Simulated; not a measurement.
# O_i (6-fold void) in Na2WO4 (Fd-3m), charge −2, part 2 of 2

How does the lattice of Na2WO4 (Fd-3m) respond to O_i (6-fold void) at charge −2, and which states lie at the filling edge? The model is a cell of 56 host atoms with 1 O put in.

Plane-wave PAW DFT, PBEsol; relaxation and single points of a defect supercell at fixed charge in a uniform background.

So far: The structure; Geometry, PBEsol.

**2. Geometry, PBEsol (continued)**

Level of this step: plane-wave PAW DFT, PBEsol; relaxation of all atoms of a defect supercell at fixed charge in a uniform background.

The steps of the relaxation:

```
step  energy less that of the first step (eV)  largest force component (eV/Å)
   1                                   0.0000                          6.8856
   2                                  -3.3727                          2.7365
   3                                  -4.3514                          0.6456
   4                                  -4.5636                          0.2987
   5                                  -4.6891                          0.3058
   6                                  -4.7611                          0.2730
   7                                  -4.8014                          0.2767
   8                                  -4.8101                          0.9832
   9                                  -4.8651                          0.4205
  10                                  -4.8791                          0.8940
  11                                  -4.9472                          0.2431
  12                                  -4.9413                          0.6965
  13                                  -4.9743                          0.0957
  14                                  -4.9814                          0.2550
  15                                  -4.9840                          0.1791
  16                                  -4.9809                          0.2501
  17                                  -4.9882                          0.0547
  18                                  -4.9862                          0.1987
  19                                  -4.9887                          0.0291
  20                                  -4.9888                          0.0140
```

Relaxation steps 12, 16, 18 were tried and not accepted.

The atoms that moved most (Å, from the sites as typed, ahead of the random displacement):

```
atom      dx      dy      dz  length
 O57  -0.006   0.564  -0.443   0.717
 O52   0.022   0.386   0.520   0.648
 O31   0.004  -0.354  -0.370   0.512
 O53  -0.168  -0.065   0.090   0.201
 O39   0.173  -0.070   0.052   0.193
 Na9   0.116  -0.013   0.099   0.153
 Na8  -0.118  -0.091   0.012   0.150
Na10   0.070  -0.127  -0.033   0.149
```

The largest force component ends at 0.0140 eV/Å, within the tolerance of 0.02 eV/Å. The energy fell by 4.99 eV, counted from the randomly displaced start.

Neighbours of O57 at the end:

```
atom  distance (Å)
 W24         2.064
 W19         2.147
 O52         2.195
Na16         2.254
 O31         2.258
 O53         2.588
 O39         2.604
 Na8         2.669
```

**3. Single point on the relaxed structure**

The relaxed structure is kept and the sampling changed to a 2×2×2 shifted mesh. This run also reports how far each state near the gap is spread, and the spin density at the nuclei.

The sampling is now a 2×2×2 shifted mesh.

Input file qm2_M2.point/input.yaml:

```yaml
crystal:
  checkpoint: "../qm2_M2.relax.run"
  host: checkpoint
total_charge: -2
basis:
  ecutwfc: 420
  xc_grid: 2
hamiltonian:
  xc: pbesol
kpoints:
  mp_grid: { grid: [2, 2, 2], shift: [0.5, 0.5, 0.5] }
magnetization:
  spin_polarized: true
  initial_magnetization: 2
  spin_locking: { lock_magnetization: hard }
scf:
  occupations: { method: fermi_dirac, width: 0.01 }
  max_iter: 100
output:
  forces: true
  eigenvalues: true
  charged_corrections:
    epsilon: 2.87
    static_epsilon: 6.09
    defect_position: [0.625, 0.398085, 0.351915]
  eigenstates: { localisation: true }
  populations: true
  efg: {}
checkpoint:
  read: "../qm2_M2.relax.run"
  write: "../qm2_M2.point.run"
  compress: false
  write_wavefunctions: false
  write_every: 100000
```

Started as:

```sh
$ dft run input.yaml --threads 4 --pin off --max-ram 7536MiB --backend cpu --events-out ev --progress --plain --runs-dir out
```

Numbers of over 12 decimals in the logs are rounded to 6 here.

The program printed:

```text
[...]
crystal.checkpoint: the structure is that of <dir>, a `relax` run, at its step 20: its result, under pbesol at a charge of -2 e; 57 atoms read, 0 with a starting moment; crystal.structure_sha256 for this input is
W: output.efg is read without spin–orbit coupling, which moves field gradients at and beside such atoms by some per cent and up to a factor of two; PAW files take it under magnetization.noncollinear and magnetization.spin_orbit
[...]
Crystal: 57 atoms, lattice volume = 755.835 Å³
Basis set: ecut = 420 eV, 14771 PW (Γ), exchange–correlation on 128×128×128 points (8 copies of the dense FFT grid, shifted against one another)
Bands: 286, of which v1, the nominal top of the filled ones, is band 228 counted from 1 (227 counted from 0)
Symmetry: 1 space group operations
[...]
k-points: 4 of 8 (time reversal used)
[...]
Stability of the state it starts from, as read at its close in the collinear treatment: not read negative (Ritz values of 1 − χ₀K, real part plus size of imaginary part, from 1.0 to 1.1, by its mixing steps under no symmetry); [...]
Starting moments: Σ|m| = 2 μB on 57 of 57 sites; this step starts from the density that it was given
[...]
iter 1 solved again at ethr=4.85e-6 eV; its pass at ethr=3.10e-3 eV (dr2=2.21e-2 eV) is discarded
[...]
SCF iter  12: F=-124193.628056 eV  HF=-124193.628056 eV  |F-HF|=3.43e-9  |Δ(HF+E_count)|=   1.92e-9  Δρ=4.38e-7 (↑4.38e-7 ↓3.20e-7)  dr2=5.55e-9  dr2_m=2.69e-10  M=2.000 μB ∫|m|=2.082 μB  ethr=1.31e-11  ⟨swp⟩=3.0  Hψ=4548  notcnv=0
SCF 1 converged in 12 iterations: F = -124193.628056 eV  dr2 = 5.55e-9
[...]
SCF converged after 12 iterations
[...]
Magnetization: 2.0000 μB (229.0000 up, 227.0000 down)
Absolute magnetization: 2.0859 μB (∫|ρ↑−ρ↓|, with the PAW one-centre terms)
[...]
Per-site moments (μB) at R_I (Å): [(0.000220783, 0.915464), (0.000359502, 0.975315), (0.000901528, 0.907957), [... 54 left out ...]
Free energy (F): -124193.628056 eV
[...]
Internal energy: -124193.622541 eV  (E = F + TS)
E sigma→0 (E₀):  -124193.625298 eV
Entropy (-TS):   -0.005514 eV (-0.097 meV/atom)
Fermi energy:    8.264259 (↑ 9.556649, ↓ 6.295997) eV
[...]
--- Forces (eV/Å), atoms counted from 1 ---
  atom   1  Na    -0.00023119    -0.00387862     0.00454404
  atom   2  Na    -0.00348319     0.00263715    -0.00403653
  [... 6 atoms left out ...]
  atom   9  Na     0.00009160    -0.00069923    -0.00336526
  [... 9 atoms left out ...]
  atom  19  W      0.00294957    -0.04189400     0.03033187
  [... 4 atoms left out ...]
  atom  24  W      0.02474033    -0.01336869     0.04240046
  [... 6 atoms left out ...]
  atom  31  O     -0.01498385    -0.01551235    -0.01274372
  [... 3 atoms left out ...]
  atom  35  O      0.01040924     0.02264465    -0.02487420
  [... 3 atoms left out ...]
  atom  39  O     -0.00853859    -0.00262864    -0.01421435
  [... 7 atoms left out ...]
  atom  47  O     -0.01167262     0.01906547    -0.02341106
  [... 4 atoms left out ...]
  atom  52  O      0.00054717     0.00960347     0.02099969
  atom  53  O      0.00098096     0.01313755    -0.00404866
  [... 3 atoms left out ...]
  atom  57  O      0.00433599    -0.00349305    -0.00736316
  max |Σ_I F_I| component: 2.43e-4 eV/Å
--- PAW observables at the nuclei: V_zz in 10²¹ V/m², potentials from the cell's mean, atoms counted from 1 ---
  [... 16 lines on atoms farther from the defect left out ...]
  atom   9  Na V_zz =    +0.914101   η = 0.4576   by run symmetry: allowed
            electrostatic potential = -979.788674 V   contact ρ = 5876.078233 e/Å³   contact ρ_s (e/Å³): all electrons -0.014690, valence -0.014429
  [... 18 lines on atoms farther from the defect left out ...]
  atom  19  W  V_zz =   -18.355280   η = 0.9590   by run symmetry: allowed
[...]
atom  24  W  V_zz =   +24.334849   η = 0.5738   by run symmetry: allowed
[...]
atom  31  O  V_zz =    -2.653199   η = 0.4578   by run symmetry: allowed
[...]
atom  35  O  V_zz =    +3.364920   η = 0.4065   by run symmetry: allowed
[...]
atom  39  O  V_zz =    -2.555575   η = 0.9240   by run symmetry: allowed
[...]
atom  47  O  V_zz =    +3.365233   η = 0.3887   by run symmetry: allowed
[...]
atom  52  O  V_zz =    +4.012278   η = 0.9147   by run symmetry: allowed
[...]
atom  53  O  V_zz =    -2.330745   η = 0.9981   by run symmetry: allowed
[...]
atom  57  O  V_zz =   +10.628011   η = 0.3062   by run symmetry: allowed
[...]
--- Charged-cell corrections in eV (Makov–Payne, q = -2.000 e, ε = 2.870 of the electrons, 6.090 with the ions) ---
[...]
E_corr1          = +3.125568  (monopole, q²α_M/2εL)
  F Makov-Payne    = n/a  (the rows are of the electrons' constant alone; dft place-levels tells what screens the charge)
[...]
--- Band table (eV; the first three rows and the last of 8) ---
[...]
[... further k-points left out ...]
--- Löwdin populations: 57 sites ---
  site symbol       q [e]    m [muB]
     0     Na      8.2759     0.0025
     1     Na      8.2738     0.0010
  [... 6 atoms left out ...]
     8     Na      8.2749    -0.0011
  [... 9 atoms left out ...]
    18      W     12.3451     0.2218
  [... 4 atoms left out ...]
    23      W     12.3294     0.1717
  [... 6 atoms left out ...]
    30      O      6.7453     0.2123
  [... 3 atoms left out ...]
    34      O      6.8035     0.0376
  [... 3 atoms left out ...]
    38      O      6.8209     0.0003
  [... 7 atoms left out ...]
    46      O      6.7974     0.0331
  [... 4 atoms left out ...]
    51      O      6.7090     0.3225
    52      O      6.8177    -0.0003
  [... 3 atoms left out ...]
    56      O      6.6849     0.4797
  spilling = 0.004756 (of n_electrons = 456.000000)
```

Wall time 2.4 min (4 threads of Arm Neoverse V1, shared host); peak memory 4.3 GiB; 9.6 min of CPU time.

Under PBEsol at a 2×2×2 shifted mesh the largest force component on this structure is 0.04 eV/Å.

From eigenstates.tsv, first k-point; energies on the run's zero. The participation number counts the atoms that a state is spread over, of 57; bands count from 0.

```
spin  band  energy (eV)  occupation  participation  largest share on  share
down   221        4.777        1.00            8.2               O35   0.21
down   222        4.824        1.00            9.4               O42   0.21
down   223        4.903        1.00            7.4               O27   0.25
down   224        4.946        1.00           10.2               O52   0.18
down   225        5.490        1.00            6.1               O57   0.29
down   226        5.600        1.00            6.7               O52   0.23
down   227        6.989        0.00            3.6               O57   0.42
down   228        9.631        0.00           14.1               W22   0.15
down   229        9.640        0.00           15.6               W22   0.14
down   230        9.654        0.00           16.7               W21   0.12
down   231        9.686        0.00           16.1               W22   0.15
  up   223        4.769        1.00            5.4               O42   0.35
  up   224        4.830        1.00            5.0               O27   0.37
  up   225        5.235        1.00            7.1               O31   0.20
  up   226        5.308        1.00            6.2               O57   0.25
  up   227        5.956        1.00            4.3               O57   0.33
  up   228        9.519        0.98           12.1               W19   0.20
  up   229        9.585        0.06           16.2               W20   0.16
  up   230        9.600        0.01           16.0               W18   0.14
  up   231        9.619        0.00           14.0               W18   0.18
  up   232        9.650        0.00           17.3               W22   0.16
  up   233        9.667        0.00           20.9               W23   0.10
```

Löwdin populations of the atoms near the centre, and their excess over far atoms of the same element, which can also hold differences between inequivalent host sites (the log counts sites from 0):

```
atom  distance from the centre (Å)  electrons  excess
 O57                          0.72      6.685  -0.062
 W19                          1.86     12.345   0.046
 W24                          1.89     12.329   0.030
 O35                          2.34      6.804   0.057
 O53                          2.38      6.818   0.071
 O39                          2.38      6.821   0.074
 O47                          2.39      6.797   0.050
 O31                          2.43      6.745  -0.002
```

The largest moments in the atoms' spheres: O57 0.43, O52 0.27, O31 0.18, W19 0.11, W24 0.08, O27 0.04 μB.

Isotropic hyperfine couplings from the contact spin densities (Fermi contact term with core polarisation, no dipolar part), the largest:

```
atom  isotope  distance from the centre (Å)  contact spin density (e/Å³)  A (MHz)
 O57      17O                          0.72                        0.330    -14.8
 W19     183W                          1.86                       -0.834    -11.6
 W24     183W                          1.89                       -0.747    -10.4
 O52      17O                          2.49                        0.204     -9.2
Na12     23Na                          5.35                       0.0846      7.4
 O31      17O                          2.43                        0.153     -6.9
Na11     23Na                          3.35                       0.0776      6.8
 Na6     23Na                          5.34                       0.0685      6.0
 Na4     23Na                          4.49                       0.0513      4.5
 Na5     23Na                          3.36                       0.0453      4.0
```

**4. What came out**

```yaml
charge: −2
total_moment: 2.00 μB, locked in the input
energy_over_the_lowest_state_of_this_charge_uncorrected: 3.04 eV
energy_gained_in_the_first_finished_relaxation_of_this_state_as_set_up: 4.99 eV, from the start as set up
largest_displacement_from_the_places_given_at_the_start: 0.72 Å
neighbours_of_o57: W 2.06, W 2.15, O 2.20, Na 2.25, O 2.26, O 2.59, O 2.60 Å
states_at_the_filling_edge: filled in part
largest_moment_in_an_atom_s_sphere: 0.43 μB on O57
```

In words: At charge −2 the cell relaxes by 4.99 eV from its start (a figure that depends in part on that start) in its first finished relaxation; after the last one (PBEsol) atoms stand up to 0.72 Å from the places given at the start. Another run of this charge, with another spin or start, lies 3.04 eV lower under PBEsol at a 2×2×2 shifted mesh, so this is not the ground state. The energy fell by 4.989 eV from the randomly displaced start; against the sites as typed, O57 ends farthest off, by 0.72 Å. O57 ends 0.72 Å from where it was put, so the defect's name tells the start alone. Under PBEsol at a 2×2×2 shifted mesh, some levels at the filling edge are filled in part, under a smearing of 0.01 eV. What this leaves open: PBEsol makes the gap too small and tends to spread out bound carriers; spin–orbit coupling, which can matter with heavy atoms, is left out.

[Logs are printed without paths, hosts, clocks, repeated set-up lines and the standing remarks that a program may print on its own settings, such as how far it seeks lower states.]

[Hosts, paths, dates, database ids (printed as entryN), source tags and the programs' standing remarks are cut or masked in the printed files.]

[A defect's name tells the site on which it was built; relaxed atoms can leave that site.]

[For some hosts the program warned that the k-mesh of the response run may be too coarse for force constants and the static dielectric constant; such warnings are not shown here.]
